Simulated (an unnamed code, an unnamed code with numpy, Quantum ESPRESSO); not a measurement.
# Quantum ESPRESSO and the unnamed code on the carriers of TlCl, part 2 of 2

Wanted: the same band-edge quantities of TlCl from two programs at one cell.

Quantum ESPRESSO 7.5 and the unnamed code; DFT LDA, scalar-relativistic, plane waves, PseudoDojo norm-conserving pseudopotentials.

So far, mean eps_0 (ions relaxed, fixed cell): step 8 (modes, infrared intensities and the static constant …) 17.5.

### 11. Transport from the interpolated bands, the unnamed code (continued)

Mean of the diagonal. The Seebeck coefficient by n-type doping:

| n-type doping (cm^-3) | 300 K (μV/K) | 600 K (μV/K) | 900 K (μV/K) |
| --- | --- | --- | --- |
| 1.0e17 | -655 | -749 | -805 |
| 1.0e18 | -457 | -551 | -607 |
| 3.0e18 | -364 | -456 | -512 |
| 1.0e19 | -263 | -354 | -409 |
| 3.0e19 | -178 | -263 | -317 |
| 1.0e20 | -100 | -170 | -220 |
| 3.0e20 | -53.2 | -101 | -142 |
| 1.0e21 | -26.6 | -53.2 | -79.2 |

Mean of the diagonal. Seebeck coefficient against p-type doping:

| p-type doping (cm^-3) | 300 K (μV/K) | 600 K (μV/K) | 900 K (μV/K) |
| --- | --- | --- | --- |
| 1.0e17 | 679 | 774 | 835 |
| 1.0e18 | 481 | 576 | 638 |
| 3.0e18 | 387 | 482 | 543 |
| 1.0e19 | 286 | 379 | 440 |
| 3.0e19 | 198 | 287 | 347 |
| 1.0e20 | 116 | 193 | 249 |
| 3.0e20 | 64 | 121 | 170 |
| 1.0e21 | 34.1 | 69.8 | 106 |

Settings: bands on 18×18×18 points, 1247 star functions (5 a point), sums on 108×108×108; no shift of the gap.

The thermal density-of-states mass of electrons, 0.76 mₑ, agrees with 0.74 mₑ from the curvature and the valley count.

### 12. Deformation potentials, the unnamed code

Numbers from this step:

```
bulk modulus                            : 29.5 GPa
conduction volume potential             : -0.041 eV, from the electrostatic potential at the nuclei
valence volume potential                : -4.367 eV, from the electrostatic potential at the nuclei
C11                                     : 66.7 GPa
C12                                     : 10.9 GPa
Ξu of the L valleys                     : 3.937 eV, Herring-Vogt Xi_u of that conduction valley
volume deformation potential of the gap : 4.326 eV, dE_gap/dlnV
pressure coefficient of the gap         : -146.6 meV/GPa
```

Central differences at +-0.005; hydro per unit volume strain; trig: xy = yz = xz; mean over a degenerate set; potential at the nuclei: smooth potential under a Gaussian of 0.2 Å, mean over atoms; neither reference gives absolute potentials. Deformation, by row:

| strain | band | point | kx (Å⁻¹) | ky (Å⁻¹) | kz (Å⁻¹) | dE/d(strain), from the electrostatic potential at the nuclei (eV) | the same from the deepest semicore band (eV) | lowest branch less the mean (eV) | highest branch less the mean (eV) |
| --- | --- | --- | --- | --- | --- | --- | --- | --- | --- |
| hydro | conduction | L | -0.507 | 0.507 | -0.507 | -0.041 | - | - | - |
| hydro | valence | L | -0.507 | 0.507 | -0.507 | -4.367 | - | - | - |
| zz | conduction | L | -0.507 | 0.507 | -0.507 | -0.048 | - | - | - |
| zz | valence | L | -0.507 | 0.507 | -0.507 | -4.375 | - | - | - |
| trig | conduction | L | -0.507 | 0.507 | -0.507 | -2.628 | - | - | - |
| trig | conduction | L | -0.507 | -0.507 | -0.507 | 7.871 | - | - | - |
| trig | valence | L | -0.507 | 0.507 | -0.507 | -1.437 | - | - | - |
| trig | valence | L | -0.507 | -0.507 | -0.507 | 4.304 | - | - | - |

One per cent more volume, by uniform scaling, moves the gap of 1.73 eV by +43 meV.

### 13. Zone-centre phonons and dielectric response, the unnamed code

The force constants come from the linear response of the density to a displacement.

This step: DFT LDA, scalar-relativistic, plane waves, PseudoDojo norm-conserving pseudopotentials (unnamed code).

input.yaml reads:

```yaml
crystal:
  lattice:
    - [0.0, 3.09690561, 3.09690561]
    - [3.09690561, 0.0, 3.09690561]
    - [3.09690561, 3.09690561, 0.0]
  atoms:
    - { symbol: Tl, position: [0.0, 0.0, 0.0] }
    - { symbol: Cl, position: [0.5, 0.5, 0.5] }
kpoints:
  mp_grid: { grid: [8, 8, 8] }
hamiltonian:
  xc: lda
  pseudopotentials: { kind: nc, accuracy: standard }
scf:
  occupations: { method: fixed }
output:
  eigenvalues: true
basis:
  ecutwfc: 843.55
phonons:
  method: dfpt
  dielectric: true
  rigid_motions: translations
```

The run is started by

```bash
$ dft run input.yaml --threads 4 --pin off --max-ram 9216MiB --backend cpu --events-out ev --progress --plain --runs-dir out
```

Wall time 20 s (4 threads of Arm Neoverse V2, shared host); peak memory 0.75 GiB; 77 s of CPU time.

Numbers from this step:

```
VBM k         : 0, 0, -0.5
CBM k         : 0, 0, -0.5
Γ frequencies : 0, 0, 0, 90.64, 90.64, 90.64 cm⁻¹ (negative: imaginary), no LO-TO term
point group   : m-3m
```

ε∞:

```
5.15 0.00 0.00
0.00 5.15 0.00
0.00 0.00 5.15
```

ε₀ (ions relaxed, fixed cell):

```
17.41  0.00  0.00
 0.00 17.41  0.00
 0.00  0.00 17.41
```

Born charge (rows field, columns displacement) (e), principal values of the symmetric part by kind of site:

| atom | atoms with these values | low | middle | high | mean |
| --- | --- | --- | --- | --- | --- |
| Tl1 | 1 | 1.92 | 1.92 | 1.92 | 1.92 |
| Cl2 | 1 | -1.92 | -1.92 | -1.92 | -1.92 |

In full for Tl1:

```
1.92 0.00 0.00
0.00 1.92 0.00
0.00 0.00 1.92
```

The ions raise the dielectric constant from 5.15 to 17.4, as means over the axes. At Γ itself the modes leave out the LO-TO term; with it the longitudinal polar modes lie above their transverse partners.

### 14. What came out

```
gap                                     : 1.73 (Quantum ESPRESSO), 1.73 (unnamed code) eV
electron conductivity mass              : 0.289 (Quantum ESPRESSO), 0.289 (unnamed code) mₑ
Seebeck, n-type 1e19 cm⁻³, 300 K        : -263 (Quantum ESPRESSO), -263 (unnamed code) µV/K
Seebeck, p-type 1e19 cm⁻³, 300 K        : 286 (Quantum ESPRESSO), 286 (unnamed code) µV/K
volume deformation potential of the gap : 4.33 (Quantum ESPRESSO), 4.33 (unnamed code) eV
pressure coefficient of the gap         : -146 (Quantum ESPRESSO), -147 (unnamed code) meV/GPa
bulk modulus                            : 29.6 (Quantum ESPRESSO), 29.5 (unnamed code) GPa
C44                                     : 2.8 (Quantum ESPRESSO), 2.8 (unnamed code) GPa
ε∞                                      : 5.28 (Quantum ESPRESSO), 5.15 (unnamed code)
static dielectric constant              : 17.5 (Quantum ESPRESSO), 17.4 (unnamed code)
```

**Reading.** The gaps differ by 0 meV. Among the quantities of the table that exceed 0.2 in their units, and the masses, the largest relative difference is in the ε∞ (2.5 %), and the median over these 10 is 0.0 %. Both programs use PseudoDojo norm-conserving potentials at the same cutoff, so what differs comes mostly from numerical settings: meshes, grids and thresholds, strain sizes, and the steps for the masses, which are longer in Quantum ESPRESSO away from Γ. The dielectric responses stand on different k-meshes in the two programs, which bears on ε∞ and the Born charges. Potentials of a single edge depend on each program's reference level, so only differences of edges are ranked here. The runs shown took, of CPU time, 1.7 min in the unnamed code, on shared hosts. The structure was relaxed in Quantum ESPRESSO beforehand. The strained runs behind the potentials are not shown. Semilocal functionals usually give gaps that are too small, and light masses that are too light along with them. Spin–orbit coupling is left out, which can shift and split bands of the heavier elements.

[Launcher and loader lines and one remark on files are left out of these logs.]

[Logs are printed without paths, hosts, clocks, repeated set-up lines and the standing remarks that a program may print on its own settings, such as how far it seeks lower states.]

[Hosts, paths, dates, database ids (printed as entryN), source tags and the programs' standing remarks are cut or masked in the printed files.]
